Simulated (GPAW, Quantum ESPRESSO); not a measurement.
Consider LiPd (P-6m2).

```xyz
2
Lattice="2.7673 0.0000 0.0000 -1.3837 2.3966 0.0000 0.0000 0.0000 4.1306" Properties=species:S:1:pos:R:3 pbc="T T T"
Pd    0.0000    1.5977    2.0653
Li    0.0000    0.0000    0.0000
```

Absorber: atom 1, with 6 Li at 2.61 Å and 6 Pd at 2.77 Å (anticuboctahedral, as in hcp, site symmetry -6m2). Method: GPAW, LDA, excited-electron core hole (neutral cell), 16-atom cell with 6.3 Å between holes, 6×6×6 k points, dipole transitions, Gaussian full width 2.25 eV up to 4 eV, rising linearly to 3.5 eV at 25 eV.

Where do the maxima of the Pd L₃ edge fall?

Main maxima up to 30 eV above the zero (height): 1.6 eV (0.95), 7.6 eV (1.20), 11.6 eV (1.40) and 27.2 eV (1.16). At an L edge the dipole rule selects empty d (and weakly s) states on the absorber. 

The Pd L₃ spectrum (energy from the lowest empty level; intensity scaled to a mean of 1 over the first 20 eV; polarised curves are means over the symmetry-equivalent atoms):

```
E (eV)  isotropic  ε ⊥ c  ε ∥ c
  -2.0       0.02   0.02   0.01
  -1.5       0.07   0.07   0.05
  -1.0       0.16   0.18   0.12
  -0.5       0.33   0.36   0.26
   0.0       0.54   0.59   0.45
   0.5       0.75   0.79   0.65
   1.0       0.89   0.93   0.82
   1.5       0.94   0.96   0.91
   2.0       0.93   0.92   0.96
   2.5       0.90   0.86   0.99
   3.0       0.86   0.79   1.00
   3.5       0.81   0.72   0.97
   4.0       0.74   0.65   0.91
   4.5       0.67   0.60   0.82
   5.0       0.65   0.59   0.76
   5.5       0.72   0.67   0.81
   6.0       0.86   0.82   0.95
   6.5       1.03   0.97   1.14
   7.0       1.15   1.07   1.30
   7.5       1.19   1.10   1.38
   8.0       1.18   1.08   1.38
   8.5       1.14   1.04   1.33
   9.0       1.11   1.03   1.27
   9.5       1.12   1.06   1.25
  10.0       1.18   1.14   1.28
  10.5       1.28   1.24   1.34
  11.0       1.36   1.33   1.42
  11.5       1.40   1.37   1.45
  12.0       1.37   1.34   1.43
  12.5       1.28   1.26   1.33
  13.0       1.18   1.16   1.21
  13.5       1.09   1.09   1.09
  14.0       1.04   1.05   1.00
  14.5       1.01   1.04   0.94
  15.0       1.01   1.06   0.90
  15.5       1.01   1.08   0.86
  16.0       1.01   1.11   0.82
  16.5       1.00   1.12   0.77
  17.0       0.98   1.11   0.73
  17.5       0.95   1.08   0.70
  18.0       0.91   1.02   0.68
  18.5       0.86   0.95   0.69
  19.0       0.83   0.88   0.73
  19.5       0.81   0.82   0.78
  20.0       0.81   0.79   0.83
  20.5       0.82   0.79   0.88
  21.0       0.83   0.80   0.90
  21.5       0.84   0.81   0.91
  22.0       0.84   0.82   0.89
  22.5       0.84   0.83   0.87
  23.0       0.84   0.83   0.86
  23.5       0.86   0.85   0.88
  24.0       0.90   0.89   0.92
  24.5       0.95   0.94   0.97
  25.0       1.01   0.99   1.04
  25.5       1.06   1.05   1.10
  26.0       1.11   1.10   1.14
  26.5       1.14   1.13   1.16
  27.0       1.16   1.16   1.16
  27.5       1.16   1.16   1.15
  28.0       1.14   1.15   1.13
  28.5       1.13   1.13   1.11
  29.0       1.11   1.12   1.11
  29.5       1.11   1.11   1.12
  30.0       1.13   1.12   1.15
  30.5       1.17   1.15   1.21
  31.0       1.21   1.18   1.27
  31.5       1.25   1.21   1.32
  32.0       1.27   1.22   1.36
```

Only the L₃ part is meant: spin–orbit coupling of the core level isn't computed and the L₂ copy isn't added. The script folds with a Gaussian, whereas the core hole's own line is a Lorentzian, so the onset is too steep and the first peak too high. The holes are only 6.3 Å apart, so the shape is probably not converged with cell size; no larger cell was run here. The structure is a published determination, not relaxed.

Measured cost of the runs behind these results (GPAW, LDA, LiPd, cutoff 500 eV), all on 4 MPI ranks of Arm Neoverse V2, shared host:

| run | atoms | k-mesh | spectrum's k-mesh | empty bands | core hole | wall time |
| --- | --- | --- | --- | --- | --- | --- |
| SCF | 2 | 10×10×6 | – | – | – | 6.3 s |
| core-level spectrum | 16 | 5×5×5 | 6×6×6 | 173 | XCH | 15 min |

[Banner, clock and machine lines of the logs are left out without a mark of their own.]

[Logs are printed without paths, hosts, clocks, repeated set-up lines and the standing remarks that a program may print on its own settings, such as how far it seeks lower states.]

[Hosts, paths, dates, database ids (printed as entryN), source tags and the programs' standing remarks are cut or masked in the printed files.]

[Lists of maxima count a maximum above −3 eV only where it reaches 4 % of the highest in the window and stands out from its surroundings by 2 % of it (1.5 % where it reaches 55 %); shoulders and weaker maxima are passed over, and of the rest the first, up to two pre-edge ones and the few strongest are named.]

[This study's Quantum ESPRESSO runs used version 7.5.]
